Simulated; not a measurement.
# F_N (−1) in a 72-atom cell of AlN (P6_3mc), part 2 of 2

One charge state (−1) of a substitutional impurity in AlN (P6_3mc), run in a cell of 72 host atoms with 1 N taken out and 1 F put in.

Plane-wave PAW DFT, r2SCAN; relaxation and single points of a defect supercell at fixed charge in a uniform background.

So far: Set-up; Relaxation, r2SCAN.

## Step 2: Relaxation, r2SCAN (continued)

Level of this step: plane-wave PAW DFT, r2SCAN; relaxation of all atoms of a defect supercell at fixed charge in a uniform background; PAW set soft_1.

Relaxation path:

```tsv
step	energy less that of the first step (eV)	largest force component (eV/Å)
1	0.0000	1.8905
2	-1.8554	1.1603
3	-2.9458	1.7238
4	-3.4737	1.9632
5	-4.1493	1.6885
6	-4.8009	1.3128
7	-5.3017	0.8260
8	-5.6272	0.4958
9	-5.7096	0.4077
10	-5.5421	1.7098
11	-5.7853	0.2083
12	-5.7180	0.4723
13	-5.8082	0.0937
14	-5.8152	0.0839
15	-5.8147	0.2374
16	-5.8174	0.0394
17	-5.8177	0.0191
```

Relaxation steps 10, 12, 15 were tried and not accepted.

The atoms that moved most (Å, from the sites as typed, ahead of the random displacement, the mean shift of all atoms taken out):

```tsv
atom	dx	dy	dz	length
F35	-0.675	-0.374	-0.725	1.059
Al33	-0.058	-0.029	-0.445	0.450
Al58	-0.145	-0.050	0.148	0.213
Al34	0.165	0.057	0.075	0.189
N64	0.064	0.033	0.160	0.176
Al26	0.106	0.085	0.097	0.167
N36	-0.053	0.062	-0.125	0.149
N28	0.026	-0.074	-0.119	0.142
```

The largest force component ends at 0.0191 eV/Å, within the tolerance of 0.02 eV/Å. The energy fell by 5.82 eV, counted from the randomly displaced start.

Neighbours of F35 at the end:

```tsv
atom	distance (Å)
Al33	1.767
Al34	2.050
Al26	2.094
N36	2.492
N28	2.503
N11	2.547
N3	2.559
Al9	2.693
Al1	2.708
```

## Step 3: Single point

Defect states can disperse in a cell of this size, so the energy is taken again at a 2×2×2 shifted mesh, on the relaxed structure. This run also reports how far each state near the gap is spread, and the spin density at the nuclei.

The sampling is now a 2×2×2 shifted mesh.

Contents of qm1_M1.point/input.yaml:

```yaml
crystal:
  checkpoint: "../qm1_M1.relax.run"
  host: checkpoint
total_charge: -1
basis:
  ecutwfc: 500
  xc_grid: 2
hamiltonian:
  xc: r2scan
  pseudopotentials: { kind: paw, paw: { folder: soft_1 } }
kpoints:
  mp_grid: { grid: [2, 2, 2], shift: [0.5, 0.5, 0.5] }
magnetization:
  spin_polarized: true
  initial_magnetization: 1
  spin_locking: { lock_magnetization: hard }
scf:
  occupations: { method: fermi_dirac, width: 0.01 }
  max_iter: 80
output:
  forces: true
  eigenvalues: true
  charged_corrections:
    epsilon: [4.49, 4.49, 4.72]
    static_epsilon: [8.15, 8.15, 9.65]
    defect_position: [0.555556, 0.444444, 0.440398]
  eigenstates: { localisation: true }
  populations: true
  efg: {}
  band_densities: [{ bands: [v1, v1] }, { bands: [c1, c1] }]
  write_density: true
  write_potential: true
  volumetric_format: npy
checkpoint:
  read: "../qm1_M1.relax.run"
  write: "../qm1_M1.point.run"
  compress: false
  write_wavefunctions: false
  write_every: 100000
```

Launch:

```
$ dft run input.yaml --threads 4 --pin off --max-ram 7536MiB --backend cpu --events-out ev --progress --plain --runs-dir out
```

Numbers of over 12 decimals in the logs are rounded to 6 here.

The program printed:

```text
[...]
crystal.checkpoint: the structure is that of <dir>, a `relax` run, at its step 17: its result, under r2scan at a charge of -1 e; 72 atoms read, 0 with a starting moment; crystal.structure_sha256 for this input is
[...]
Crystal: 72 atoms, lattice volume = 748.907 Å³
Basis set: ecut = 500 eV, 18913 PW (Γ), exchange–correlation on 144×144×150 points (8 copies of the dense FFT grid, shifted against one another)
Bands: 218, of which v1, the nominal top of the filled ones, is band 146 counted from 1 (145 counted from 0)
Symmetry: 1 space group operations
[...]
k-points: 4 of 8 (time reversal used)
[...]
Stability of the state it starts from, as read at its close in the collinear treatment: not read, because the mixer in use, unlike msr1, does not test its closes by its own steps (another_mixer); its run was given moments
Starting moments: Σ|m| = 1 μB on 72 of 72 sites; this step starts from the density that it was given
[...]
SCF iter  10: F=-33833.978662 eV  HF=-33833.978662 eV  |F-HF|=6.40e-10  |Δ(HF+E_count)|=  4.44e-10  Δρ=4.94e-7 (↑4.84e-7 ↓4.94e-7)  dr2=4.83e-9  dr2_τ=4.96e-11  dr2_m=1.73e-10  M=1.000 μB ∫|m|=1.209 μB  ethr=7.11e-12  ⟨swp⟩=6.1  Hψ=6890  notcnv=0
SCF 1 converged in 10 iterations: F = -33833.978662 eV  dr2 = 4.83e-9
[...]
this state was not tested for a lower state beside it, because the mixer in use, unlike msr1, does not test its closes by its own steps (another_mixer; see scf.mixing.algorithm and scf.lower_state_search)
SCF converged after 10 iterations
Magnetization: 1.0000 μB (146.0000 up, 145.0000 down)
Absolute magnetization: 1.2173 μB (∫|ρ↑−ρ↓|, with the PAW one-centre terms)
[...]
Per-site moments (μB) at R_I (Å): [(6.20419962668756e-5, 0.783765), (-1.8983433652560326e-6, 0.783586), (-0.000347841, 0.777582), [... 69 left out ...]
Free energy (F): -33833.978662 eV
[...]
Internal energy: -33833.978662 eV  (E = F + TS)
E sigma→0 (E₀):  -33833.978662 eV
Fermi energy:    11.576137 (↑ 11.618332, ↓ 10.619571) eV
[...]
--- Forces (eV/Å), atoms counted from 1 ---
  atom   1  Al     0.02908443    -0.00062152    -0.05572483
  atom   2  Al    -0.04717262     0.03051498    -0.00984302
  atom   3  N      0.00413539     0.02883086     0.02743494
  [... 7 atoms left out ...]
  atom  11  N      0.03918395    -0.02343058     0.01920682
  [... 14 atoms left out ...]
  atom  26  Al     0.08491489     0.01396596    -0.00458533
  [... 6 atoms left out ...]
  atom  33  Al     0.03433112    -0.01285188    -0.04429640
  atom  34  Al    -0.09943335     0.02391309    -0.01857271
  atom  35  F      0.01230981    -0.01004101     0.01630953
  [... 1 atom left out ...]
  atom  37  Al     0.01844877    -0.00983262     0.00809135
  [... 20 atoms left out ...]
  atom  58  Al     0.06204370    -0.08823266    -0.00411991
  atom  59  N      0.07032104     0.00274889     0.01372941
  atom  60  N     -0.05381274     0.02564439     0.01419986
  [... 12 atoms left out ...]
  max |Σ_I F_I| component: 5.01e-2 eV/Å
--- PAW observables at the nuclei: V_zz in 10²¹ V/m², potentials from the cell's mean, atoms counted from 1 ---
  [... 4 lines on atoms farther from the defect left out ...]
  atom   3  N  V_zz =    -0.906707   η = 0.7830   by run symmetry: allowed
            electrostatic potential = -516.738713 V   contact ρ = 1411.117232 e/Å³   contact ρ_s (e/Å³): all electrons +0.004386, valence +0.003441
  [... 14 lines on atoms farther from the defect left out ...]
  atom  11  N  V_zz =    -0.894915   η = 0.7331   by run symmetry: allowed
[...]
atom  26  Al V_zz =    +2.944768   η = 0.4540   by run symmetry: allowed
[...]
atom  33  Al V_zz =    +5.637939   η = 0.1482   by run symmetry: allowed
[...]
atom  34  Al V_zz =    +2.960170   η = 0.3822   by run symmetry: allowed
[...]
atom  35  F  V_zz =    -6.358383   η = 0.8896   by run symmetry: allowed
[...]
atom  37  Al V_zz =    +2.413793   η = 0.2403   by run symmetry: allowed
[...]
atom  58  Al V_zz =    +1.605282   η = 0.8225   by run symmetry: allowed
[...]
atom  59  N  V_zz =    +0.662136   η = 0.8963   by run symmetry: allowed
[...]
atom  60  N  V_zz =    -0.412172   η = 0.8071   by run symmetry: allowed
[...]
F Makov-Payne    = n/a  (the rows are of the electrons' constant alone; dft place-levels tells what screens the charge)
[...]
--- Band table (eV; the first three rows and the last of 8) ---
[...]
[... further k-points left out ...]
--- Löwdin populations: 72 sites ---
  site symbol       q [e]    m [muB]
     0     Al      1.8702     0.0009
     1     Al      1.8917     0.0014
     2      N      6.0586    -0.0009
  [... 7 atoms left out ...]
    10      N      6.0557    -0.0005
  [... 14 atoms left out ...]
    25     Al      2.1266     0.2067
  [... 6 atoms left out ...]
    32     Al      1.8004     0.0008
    33     Al      2.1255     0.1810
    34      F      7.4635     0.0077
  [... 1 atom left out ...]
    36     Al      1.9230    -0.0143
  [... 20 atoms left out ...]
    57     Al      2.3452     0.2164
    58      N      6.0609     0.0373
    59      N      6.0702    -0.0004
  [... 12 atoms left out ...]
  spilling = 0.008692 (of n_electrons = 291.000000)
--- Band densities, each state counted as filled ---
  window                                       electrons  max residual (eV)  cut levels
  bands: [v1, v1]                    1.000000 + 1.000000             2.5e-4           0
  bands: [c1, c1]                    1.000000 + 1.000000             2.8e-4           0
```

It took 3.6 min on 4 threads of Arm Neoverse V1, shared host; peak memory 4.6 GiB; 14 min of CPU time.

The column dr2 measures how far the density is from self-consistency, as an energy; F and HF (Harris–Foulkes) agree once it is small.

Under r2SCAN at a 2×2×2 shifted mesh the largest force component on this structure is 0.10 eV/Å.

States next to the filling edge at the first k-point, on the run's own zero (eigenstates.tsv). The participation number counts the atoms that a state is spread over, of 72; bands count from 0.

```tsv
spin	band	energy (eV)	occupation	participation	largest share on	share
down	139	6.381	1.00	33.8	N59	0.06
down	140	6.560	1.00	28.2	N67	0.10
down	141	6.582	1.00	37.8	N11	0.05
down	142	6.606	1.00	32.8	N3	0.06
down	143	6.707	1.00	40.2	N64	0.05
down	144	9.091	1.00	9.0	Al58	0.24
down	145	12.170	0.00	16.6	Al58	0.14
down	146	12.456	0.00	16.3	Al58	0.15
down	147	12.903	0.00	63.3	Al17	0.03
down	148	12.942	0.00	62.8	Al26	0.03
down	149	13.042	0.00	66.5	N28	0.02
up	140	6.541	1.00	27.8	N67	0.10
up	141	6.572	1.00	38.4	N51	0.05
up	142	6.593	1.00	34.1	N39	0.06
up	143	6.697	1.00	40.4	N64	0.05
up	144	8.667	1.00	9.6	Al58	0.23
up	145	10.996	1.00	10.3	Al58	0.18
up	146	12.258	0.00	18.7	Al58	0.11
up	147	12.786	0.00	49.5	Al58	0.05
up	148	12.908	0.00	65.4	Al17	0.03
up	149	13.013	0.00	65.9	N28	0.02
up	150	13.145	0.00	63.2	Al70	0.03
```

Under r2SCAN at the first k-point of a 2×2×2 shifted mesh, the highest filled state is spin up, spread over 10 of 72 atoms, and the lowest empty one, 1.17 eV above it, is spin down, spread over 17 of 72 atoms.

Valence electrons by atom (Löwdin), nearest atoms first, with the excess over far atoms of the same element, which can also hold differences between inequivalent host sites (the log counts sites from 0):

```tsv
atom	distance from the centre (Å)	electrons	excess
F35	1.06	7.463	-
Al58	1.80	2.345	0.474
Al34	1.81	2.126	0.255
Al26	1.85	2.127	0.256
Al33	2.35	1.800	-0.071
Al37	3.01	1.923	0.052
N3	3.06	6.059	-0.018
N11	3.06	6.056	-0.021
```

The largest moments in the atoms' spheres: N43 0.04, N67 0.04, N27 0.04, Al26 0.03, Al34 0.03, N59 0.02 μB.

Contact couplings A = (2/3) μ0 ge μB gN μN ρs / (2S h), for each element's most abundant magnetic isotope:

```tsv
atom	isotope	distance from the centre (Å)	contact spin density (e/Å³)	A (MHz)
Al26	27Al	1.85	1.93	332.9
Al34	27Al	1.81	1.48	255.6
F35	19F	1.06	-0.171	-106.7
Al42	27Al	4.78	0.257	44.4
N43	14N	3.14	0.699	33.5
N67	14N	3.13	0.596	28.5
N27	14N	3.13	0.581	27.8
Al18	27Al	4.77	0.123	21.3
N59	14N	3.10	0.426	20.4
N32	14N	3.19	0.328	15.7
```

Spin density in the ac plane at fractional y = 0.444, through the centre, with atoms of Al and N and F within 0.45 Å of it.

Ten even steps from '0' (-0.028 e/Å³) to '9' (0.057 e/Å³), each cell a mean:
```
33333333333333333333333333
33333333333333333333333333
33333333333333333333333333
33333333333333333333333333
33333333333333333333333333
33333333333333333333333333
33333333333333333333333333
33333333333332223333333333
33333333333321113443333333
33333333333210013565433333
33333333332100014797433333
33333333332110025897434433
33333322333222224675349633
33333332333333323443359444
33333333333343333333334333
33333333333464333333333333
33333333333333333333333333
33333333333333333333333333
33333333333333333333333333
33333333333333333333333333
33333333333333333333333333
33333333333333333333333333
33333333333333333333333333
33333333333333333333333333
```
Columns run along a (9.3 Å), rows up along c (10.0 Å). Atoms in or near the plane, at fractional coordinates: Al at (0.23, 0.25), N at (0.23, 0.45), Al at (0.22, 0.75), N at (0.22, 0.94), Al at (0.55, 0.20), F at (0.46, 0.37), Al at (0.56, 0.74), N at (0.55, 0.94), Al at (0.89, 0.25), N at (0.89, 0.44), Al at (0.89, 0.75), N at (0.89, 0.94).

Valence density in the ac plane at fractional y = 0.444, through the centre, with atoms of Al and N and F within 0.45 Å of it. It is the smooth field of the valence electrons, not physical close to the nuclei.

Values in e/Å³, 13 rows by 16 columns, each cell a mean:
```
0.3 0.3 1.3 3.2 2.1 0.4 0.2 0.7 2.7 2.9 0.8 0.2 0.4 1.9 3.3 1.6
0.2 0.1 0.6 1.6 1.0 0.2 0.1 0.3 1.2 1.3 0.4 0.1 0.2 0.8 1.5 0.7
0.2 0.2 0.2 0.2 0.2 0.2 0.2 0.2 0.2 0.2 0.2 0.2 0.2 0.2 0.2 0.2
0.4 0.5 0.3 0.1 0.2 0.4 0.5 0.3 0.1 0.1 0.3 0.4 0.4 0.2 0.1 0.2
0.3 0.3 0.2 0.1 0.1 0.2 0.3 0.2 0.2 0.2 0.2 0.3 0.2 0.1 0.1 0.2
0.1 0.1 0.2 0.2 0.2 0.1 0.1 0.1 0.2 0.2 0.2 0.2 0.1 0.2 0.2 0.2
0.2 0.2 0.8 2.1 1.6 0.4 0.2 0.2 0.2 0.2 0.3 0.2 0.3 1.3 2.2 1.0
0.2 0.2 0.8 2.6 2.0 0.4 0.4 2.0 1.5 0.2 0.1 0.1 0.3 1.7 2.8 1.2
0.1 0.1 0.2 0.5 0.4 0.2 0.4 2.7 2.2 0.3 0.1 0.1 0.1 0.4 0.6 0.3
0.3 0.3 0.2 0.1 0.1 0.2 0.2 0.3 0.2 0.1 0.2 0.3 0.3 0.1 0.1 0.2
0.4 0.5 0.3 0.1 0.2 0.4 0.4 0.3 0.1 0.1 0.3 0.5 0.4 0.2 0.1 0.2
0.2 0.2 0.1 0.1 0.1 0.2 0.2 0.2 0.2 0.1 0.2 0.2 0.2 0.1 0.1 0.1
0.2 0.2 0.4 0.7 0.5 0.2 0.1 0.3 0.7 0.7 0.3 0.1 0.2 0.5 0.8 0.5
```
Columns run along a (9.3 Å), rows up along c (10.0 Å). Atoms in or near the plane, at fractional coordinates: Al at (0.23, 0.25), N at (0.23, 0.45), Al at (0.22, 0.75), N at (0.22, 0.94), Al at (0.55, 0.20), F at (0.46, 0.37), Al at (0.56, 0.74), N at (0.55, 0.94), Al at (0.89, 0.25), N at (0.89, 0.44), Al at (0.89, 0.75), N at (0.89, 0.94).

Electrostatic potential energy in the ac plane at fractional y = 0.444, through the centre, with atoms of Al and N and F within 0.45 Å of it. With pseudopotentials it is smooth inside the atoms' cores, unlike the true potential.

Ten even steps from '0' (-31 eV) to '9' (12 eV), each cell a mean:
```
87784004877872006877861017
98883003888872005888860017
99997337999996358999985359
99998778999998778999987678
89976666799976666899866766
89866996699867996799858985
89976886799867986799867876
99986556899976666899976567
99998888999998788999998889
99999999999999999989999999
87889999987889999877899999
76788668986789999766897688
87785003887789999877861027
98895002898867999989960017
99998447999511799999985369
99998767899511799999987678
89975776799866678999866766
89976997689865656899759985
89976886689868985899857876
99987666899867975899976568
99999889999975557899998889
99999999999988788999999999
87789999988899999888899999
76688778877787668876787678
```
Columns run along a (9.3 Å; values clipped at the 3rd and 97th percentile), rows up along c (10.0 Å). Atoms in or near the plane, at fractional coordinates: Al at (0.23, 0.25), N at (0.23, 0.45), Al at (0.22, 0.75), N at (0.22, 0.94), Al at (0.55, 0.20), F at (0.46, 0.37), Al at (0.56, 0.74), N at (0.55, 0.94), Al at (0.89, 0.25), N at (0.89, 0.44), Al at (0.89, 0.75), N at (0.89, 0.94).

From the caveats of place-levels on the r2SCAN run of this state at a 2×2×2 shifted mesh, each cut to its opening words:

- charge −1 (1 μB): it parts from the run at its places by a charge that spreads by about 1.6 Å along one vector (1.4 Å or more is wide), by its potential at epsilon [4.49, 4.49, [...]
- charge −1 (1 μB): its displacements don't fall off away from the defect: farther atoms stand 0.031 Å off the host's places
- charge −1 (1 μB): flagged: stability check not made

## Step 4: What came out

```json
{
 "charge": "−1",
 "total moment": "1.00 μB, locked in the input",
 "energy gained in the first finished relaxation of this state as set up": "5.82 eV, from the randomly displaced start",
 "largest displacement from the ideal sites": "1.06 Å",
 "neighbours of F35": "Al 1.77, Al 2.05, Al 2.09, N 2.49, N 2.50, N 2.55, N 2.56 Å",
 "correction by place-levels, image charge and alignment (r2SCAN)": "0.20 eV",
 "move of F35 off its site": "1.06 Å",
 "highest filled state at the first k-point": "spin up, spread over 10 of 72 atoms",
 "lowest empty state at the first k-point": "1.17 eV above it, spin down, spread over 17 of 72 atoms",
 "largest contact hyperfine coupling": "333 MHz (27Al, Al26)"
}
```

At charge −1 the cell relaxes by 5.82 eV from its start (a figure that depends in part on that start) in its first finished relaxation; after the last one (r2SCAN) atoms stand up to 1.06 Å from the ideal sites; at the first k-point the highest filled state is spread over 10 of 72 atoms and the lowest empty one lies 1.17 eV above it. place-levels (r2SCAN) holds charge −1 at 1 μB, and puts (0/−1) at 4.74 eV above the valence top, with a gap of 4.88 eV. The energy fell by 5.818 eV from the randomly displaced start; against the sites as typed, F35 ends farthest off, by 1.06 Å, once the mean shift is taken out. F35 ends 1.06 Å from where it was put, so the defect's name tells the start alone. Against a neutral run at the same places, place-levels reads the difference in charge as wide (1.60 Å where it is widest against the cell, wide from 1.40 Å); the carrier so read can be that of either run. Keep in mind: r2SCAN makes the gap too small and tends to spread out bound carriers.

[Logs are printed without paths, hosts, clocks, repeated set-up lines and the standing remarks that a program may print on its own settings, such as how far it seeks lower states.]

[Hosts, paths, dates, database ids (printed as entryN), source tags and the programs' standing remarks are cut or masked in the printed files.]

[A defect's name tells the site on which it was built; relaxed atoms can leave that site.]

[For some hosts the program warned that the k-mesh of the response run may be too coarse for force constants and the static dielectric constant; such warnings are not shown here.]
